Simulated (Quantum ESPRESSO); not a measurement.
# Grüneisen parameters and expansion of NaH (Fm-3m), part 3 of 8

Wanted: mode Grüneisen parameters of NaH and a free-energy fit over volumes.

Quantum ESPRESSO 7.5; DFT LDA, scalar-relativistic, plane waves, GBRV ultrasoft pseudopotentials.

So far. Step 2 (Probe on a coarse mesh): The start is under -2.4 GPa at this level and looks like an insulator or semiconductor on this mesh. Step 3 (Finding the static equilibrium): After the last step pw.x solved the final cell once more on a basis chosen for it, which moves the energy without moving the atoms.

## (4) Self-consistent run

A tight ground state at this cell gives the energy of this member; its pressure is the stress at this cutoff, which can carry an offset from the finite basis.

Contents of scf.in:

```
&CONTROL
  calculation = 'scf'
  prefix      = 'x'
  outdir      = './tmp'
  pseudo_dir  = './pseudo'
  tprnfor     = .true.
  tstress     = .true.
/
&SYSTEM
  ibrav       = 0
  nat         = 2
  ntyp        = 2
  ecutwfc     = 45.0
  ecutrho     = 270.0
  occupations = 'fixed'
  nbnd        = 7
/
&ELECTRONS
  conv_thr         = 1.0d-12
  mixing_beta      = 0.7
  electron_maxstep = 100
/
ATOMIC_SPECIES
 Na     22.9898  Na.upf
 H       1.0080  H.upf
CELL_PARAMETERS angstrom
     0.000000000    2.346612196    2.346612196
     2.346612196    0.000000000    2.346612196
     2.346612196    2.346612196    0.000000000
ATOMIC_POSITIONS crystal
 Na     0.000000000   0.000000000   0.000000000
 H      0.500000000   0.500000000   0.500000000
K_POINTS automatic
 8 8 8 0 0 0
```

Launch:

```bash
$ OMP_NUM_THREADS=1 mpirun -n 8 pw.x -nk 8 -in scf.in > scf.out
```

Log:

```text
[banner, memory and clock lines left out]
Program PWSCF v.7.5

     Message from routine setup:
     using ibrav=0 with symmetry is DISCOURAGED, use correct ibrav instead

     G-vector sticks info

     bravais-lattice index     =            0
     lattice parameter (alat)  =       6.2713  a.u.
     unit-cell volume          =     174.4016 (a.u.)^3
     number of atoms/cell      =            2
     number of atomic types    =            2
     number of electrons       =        10.00
     number of Kohn-Sham states=            7
     kinetic-energy cutoff     =      45.0000  Ry
     charge density cutoff     =     270.0000  Ry
     scf convergence threshold =      1.0E-12
     mixing beta               =       0.7000
     number of iterations used =            8  plain     mixing
     Exchange-correlation=  SLA  PZ   NOGX NOGC
                           (   1   1   0   0   0   0   0)

     celldm(1)=   6.271266  celldm(2)=   0.000000  celldm(3)=   0.000000
     celldm(4)=   0.000000  celldm(5)=   0.000000  celldm(6)=   0.000000

     crystal axes: (cart. coord. in units of alat)
               a(1) = (   0.000000   0.707107   0.707107 )
               a(2) = (   0.707107   0.000000   0.707107 )
               a(3) = (   0.707107   0.707107   0.000000 )

     reciprocal axes: (cart. coord. in units 2 pi/alat)
               b(1) = ( -0.707107  0.707107  0.707107 )
               b(2) = (  0.707107 -0.707107  0.707107 )
               b(3) = (  0.707107  0.707107 -0.707107 )

     PseudoPot. # 1 for Na read from file:
     ./pseudo/Na.upf
     Pseudo is Ultrasoft, Zval =  9.0
     Using radial grid of  819 points,  5 beta functions with:
                l(1) =   0
                l(2) =   0
                l(3) =   1
                l(4) =   1
                l(5) =   2
     Q(r) pseudized with  8 coefficients,  rinner =    1.250   1.250   1.250
                                                       1.250   1.250

     PseudoPot. # 2 for H  read from file:
     ./pseudo/H.upf
     Pseudo is Ultrasoft, Zval =  1.0
     Using radial grid of  615 points,  2 beta functions with:
                l(1) =   0
                l(2) =   0
     Q(r) pseudized with  8 coefficients,  rinner =    0.700

     atomic species   valence    mass     pseudopotential
     Na                9.00    22.98980     Na( 1.00)
     H                 1.00     1.00800     H ( 1.00)

     48 Sym. Ops., with inversion, found

   Cartesian axes

     site n.     atom                  positions (alat units)
         1        Na     tau(   1) = (   0.0000000   0.0000000   0.0000000  )
         2        H      tau(   2) = (   0.7071068   0.7071068   0.7071068  )

     number of k points=    29
                       cart. coord. in units 2pi/alat
        k(    1) = (   0.0000000   0.0000000   0.0000000), wk =   0.0039062
        k(    2) = (   0.0883883   0.0883883  -0.0883883), wk =   0.0312500
        k(    3) = (   0.1767767   0.1767767  -0.1767767), wk =   0.0312500
        k(    4) = (   0.2651650   0.2651650  -0.2651650), wk =   0.0312500
        k(    5) = (  -0.3535534  -0.3535534   0.3535534), wk =   0.0156250
        k(    6) = (   0.1767767   0.0000000   0.0000000), wk =   0.0234375
        k(    7) = (   0.2651650   0.0883883  -0.0883883), wk =   0.0937500
        k(    8) = (   0.3535534   0.1767767  -0.1767767), wk =   0.0937500
        k(    9) = (  -0.2651650  -0.4419417   0.4419417), wk =   0.0937500
        k(   10) = (  -0.1767767  -0.3535534   0.3535534), wk =   0.0937500
        k(   11) = (  -0.0883883  -0.2651650   0.2651650), wk =   0.0937500
        k(   12) = (   0.0000000  -0.1767767   0.1767767), wk =   0.0468750
        k(   13) = (   0.3535534   0.0000000   0.0000000), wk =   0.0234375
        k(   14) = (   0.4419417   0.0883883  -0.0883883), wk =   0.0937500
        k(   15) = (  -0.1767767  -0.5303301   0.5303301), wk =   0.0937500
        k(   16) = (  -0.0883883  -0.4419417   0.4419417), wk =   0.0937500
[...]
k(   22) = (   0.3535534   0.1767767   0.0000000), wk =   0.0937500
        k(   23) = (  -0.2651650  -0.4419417   0.6187184), wk =   0.1875000
        k(   24) = (  -0.1767767  -0.3535534   0.5303301), wk =   0.0937500
        k(   25) = (  -0.1767767  -0.5303301   0.7071068), wk =   0.0937500
        k(   26) = (  -0.0883883  -0.4419417   0.6187184), wk =   0.1875000
        k(   27) = (   0.0000000  -0.3535534   0.5303301), wk =   0.0937500
        k(   28) = (  -0.7071068   0.1767767  -0.0000000), wk =   0.0468750
        k(   29) = (  -0.7071068   0.3535534   0.0000000), wk =   0.0234375

     Dense  grid:    13107 G-vectors     FFT dimensions: (  36,  36,  36)

     Smooth grid:     7119 G-vectors     FFT dimensions: (  27,  27,  27)

     Initial potential from superposition of free atoms

     starting charge       9.9945, renormalised to      10.0000
     Starting wfcs are    6 randomized atomic wfcs +    1 random wfcs

     per-process dynamical memory:    15.0 Mb

     Self-consistent Calculation

     iteration #  1     ecut=    45.00 Ry     beta= 0.70
     Davidson diagonalization with overlap
     ethr =  1.00E-02,  avg # of iterations =  4.4

     Threshold (ethr) on eigenvalues was too large:
     Diagonalizing with lowered threshold

     Davidson diagonalization with overlap
     ethr =  8.53E-04,  avg # of iterations =  1.0

     total energy              =     -96.29886802 Ry
     estimated scf accuracy    <       0.08462827 Ry

     iteration #  2     ecut=    45.00 Ry     beta= 0.70
     Davidson diagonalization with overlap
     ethr =  8.46E-04,  avg # of iterations =  1.9

     total energy              =     -96.31197181 Ry
     estimated scf accuracy    <       0.00166655 Ry

     iteration #  3     ecut=    45.00 Ry     beta= 0.70
     Davidson diagonalization with overlap
     ethr =  1.67E-05,  avg # of iterations =  3.0

     total energy              =     -96.31235451 Ry
     estimated scf accuracy    <       0.00007638 Ry

     iteration #  4     ecut=    45.00 Ry     beta= 0.70
     Davidson diagonalization with overlap
     ethr =  7.64E-07,  avg # of iterations =  3.1

     total energy              =     -96.31236856 Ry
     estimated scf accuracy    <       0.00000555 Ry

     iteration #  5     ecut=    45.00 Ry     beta= 0.70
     Davidson diagonalization with overlap
     ethr =  5.55E-08,  avg # of iterations =  1.3

     total energy              =     -96.31236872 Ry
     estimated scf accuracy    <       0.00000006 Ry

     iteration #  6     ecut=    45.00 Ry     beta= 0.70
     Davidson diagonalization with overlap
     ethr =  5.60E-10,  avg # of iterations =  2.3

     total energy              =     -96.31236874 Ry
     estimated scf accuracy    <          1.5E-09 Ry

     iteration #  7     ecut=    45.00 Ry     beta= 0.70
     Davidson diagonalization with overlap
     ethr =  1.49E-11,  avg # of iterations =  2.1

     total energy              =     -96.31236874 Ry
     estimated scf accuracy    <          2.7E-11 Ry

     iteration #  8     ecut=    45.00 Ry     beta= 0.70
     Davidson diagonalization with overlap
     ethr =  2.67E-13,  avg # of iterations =  2.1

     total energy              =     -96.31236874 Ry
     estimated scf accuracy    <          2.6E-12 Ry

     iteration #  9     ecut=    45.00 Ry     beta= 0.70
     Davidson diagonalization with overlap
     ethr =  1.00E-13,  avg # of iterations =  1.0

     End of self-consistent calculation

          k = 0.0000 0.0000 0.0000 (   893 PWs)   bands (ev):

   -48.6242 -21.0798 -21.0798 -21.0798  -3.0729  12.1563  16.8020

          k = 0.0884 0.0884-0.0884 (   905 PWs)   bands (ev):

   -48.6226 -21.0995 -21.0821 -21.0821  -2.7799  11.0944  14.2391

          k = 0.1768 0.1768-0.1768 (   896 PWs)   bands (ev):

   -48.6187 -21.1463 -21.0876 -21.0876  -1.9443   8.3918  12.8860

          k = 0.2652 0.2652-0.2652 (   884 PWs)   bands (ev):

   -48.6148 -21.1924 -21.0930 -21.0930  -0.7559   5.7725  12.3461

          k =-0.3536-0.3536 0.3536 (   886 PWs)   bands (ev):

   -48.6132 -21.2113 -21.0952 -21.0952   0.0098   4.5116  12.1921

          k = 0.1768 0.0000 0.0000 (   897 PWs)   bands (ev):

   -48.6221 -21.0990 -21.0862 -21.0862  -2.6847  11.0058  14.7144

          k = 0.2652 0.0884-0.0884 (   888 PWs)   bands (ev):

   -48.6190 -21.1332 -21.0930 -21.0911  -2.0362   9.2289  12.2430

          k = 0.3536 0.1768-0.1768 (   892 PWs)   bands (ev):

   -48.6151 -21.1766 -21.0988 -21.0985  -0.9602   6.7176  11.0778

          k =-0.2652-0.4419 0.4419 (   886 PWs)   bands (ev):

   -48.6127 -21.2023 -21.1063 -21.0994   0.0568   4.9448  10.5304

          k =-0.1768-0.3536 0.3536 (   889 PWs)   bands (ev):

   -48.6133 -21.1963 -21.1089 -21.0953  -0.2073   5.3746  10.3773

          k =-0.0884-0.2652 0.2652 (   892 PWs)   bands (ev):

   -48.6164 -21.1627 -21.1043 -21.0885  -1.3484   7.5646  10.7179

          k = 0.0000-0.1768 0.1768 (   903 PWs)   bands (ev):

   -48.6203 -21.1224 -21.0933 -21.0831  -2.3077   9.8767  12.1214

          k = 0.3536 0.0000 0.0000 (   881 PWs)   bands (ev):

   -48.6169 -21.1422 -21.1017 -21.1017  -1.6049   8.7454  12.6460

          k = 0.4419 0.0884-0.0884 (   880 PWs)   bands (ev):

   -48.6138 -21.1688 -21.1121 -21.1085  -0.7370   7.3204  10.3532

          k =-0.1768-0.5303 0.5303 (   888 PWs)   bands (ev):

   -48.6115 -21.1855 -21.1281 -21.1095   0.2461   5.9175   8.7609

          k =-0.0884-0.4419 0.4419 (   882 PWs)   bands (ev):

   -48.6112 -21.1827 -21.1404 -21.1040   0.4531   5.7552   7.9805

          k = 0.0000-0.3536 0.3536 (   889 PWs)   bands (ev):

[...]
k = 0.5303-0.0000 0.0000 (   886 PWs)   bands (ev):

[...]
k =-0.0884-0.6187 0.6187 (   895 PWs)   bands (ev):

[...]
k = 0.0000-0.5303 0.5303 (   890 PWs)   bands (ev):

[...]
k =-0.7071 0.0000 0.0000 (   894 PWs)   bands (ev):

[...]
k = 0.3536 0.1768 0.0000 (   885 PWs)   bands (ev):

   -48.6158 -21.1568 -21.1102 -21.0949  -1.2693   8.0479  10.2217

          k =-0.2652-0.4419 0.6187 (   889 PWs)   bands (ev):

   -48.6127 -21.1808 -21.1236 -21.1019  -0.2133   6.3305   9.0779

          k =-0.1768-0.3536 0.5303 (   882 PWs)   bands (ev):

   -48.6114 -21.1910 -21.1277 -21.1057   0.4219   5.3413   8.8397

          k =-0.1768-0.5303 0.7071 (   896 PWs)   bands (ev):

   -48.6115 -21.1796 -21.1273 -21.1149   0.0904   6.5088   9.0904

          k =-0.0884-0.4419 0.6187 (   889 PWs)   bands (ev):

   -48.6102 -21.1761 -21.1460 -21.1178   0.7486   6.1631   7.6567

          k = 0.0000-0.3536 0.5303 (   891 PWs)   bands (ev):

   -48.6107 -21.1710 -21.1515 -21.1111   0.5718   6.4801   7.2419

          k =-0.7071 0.1768-0.0000 (   896 PWs)   bands (ev):

   -48.6097 -21.1858 -21.1343 -21.1253   0.8602   5.7909   8.7150

          k =-0.7071 0.3536 0.0000 (   892 PWs)   bands (ev):

   -48.6097 -21.1600 -21.1600 -21.1268   0.9706   6.8762   6.8762

     highest occupied, lowest unoccupied level (ev):     0.9706    4.5116

!    total energy              =     -96.31236874 Ry
     estimated scf accuracy    <          4.8E-14 Ry

     The total energy is the sum of the following terms:
     one-electron contribution =     -76.86172564 Ry
     hartree contribution      =      39.81198843 Ry
     xc contribution           =     -14.66031420 Ry
     ewald contribution        =     -44.60231732 Ry

     convergence has been achieved in   9 iterations

     Forces acting on atoms (cartesian axes, Ry/au):

     atom    1 type  1   force =    -0.00000000    0.00000000   -0.00000000
     atom    2 type  2   force =     0.00000000   -0.00000000    0.00000000

     Total force =     0.000000     Total SCF correction =     0.000000

     Computing stress (Cartesian axis) and pressure

          total   stress  (Ry/bohr**3)                   (kbar)     P=       -0.07
  -0.00000048   0.00000000  -0.00000000           -0.07        0.00       -0.00
   0.00000000  -0.00000048  -0.00000000            0.00       -0.07       -0.00
  -0.00000000  -0.00000000  -0.00000048           -0.00       -0.00       -0.07

     XML data file, charge density, pseudopotentials, collected wavefunctions
```

Elapsed: 2.8 s, on 8 MPI ranks of Intel Xeon at 2.70GHz, shared host; 19 s of CPU time.

On a basis chosen for the relaxed cell the pressure is -0.0070 GPa, small enough for phonons.

(Part 3 of 8 ends here.)

[Logs are printed without paths, hosts, clocks, repeated set-up lines and the standing remarks that a program may print on its own settings, such as how far it seeks lower states.]

[Hosts, paths, dates, database ids (printed as entryN), source tags and the programs' standing remarks are cut or masked in the printed files.]

[A step with changed settings may run another functional than the one named; its input shows which.]

[Of the runs on displaced cells, only some may be shown.]
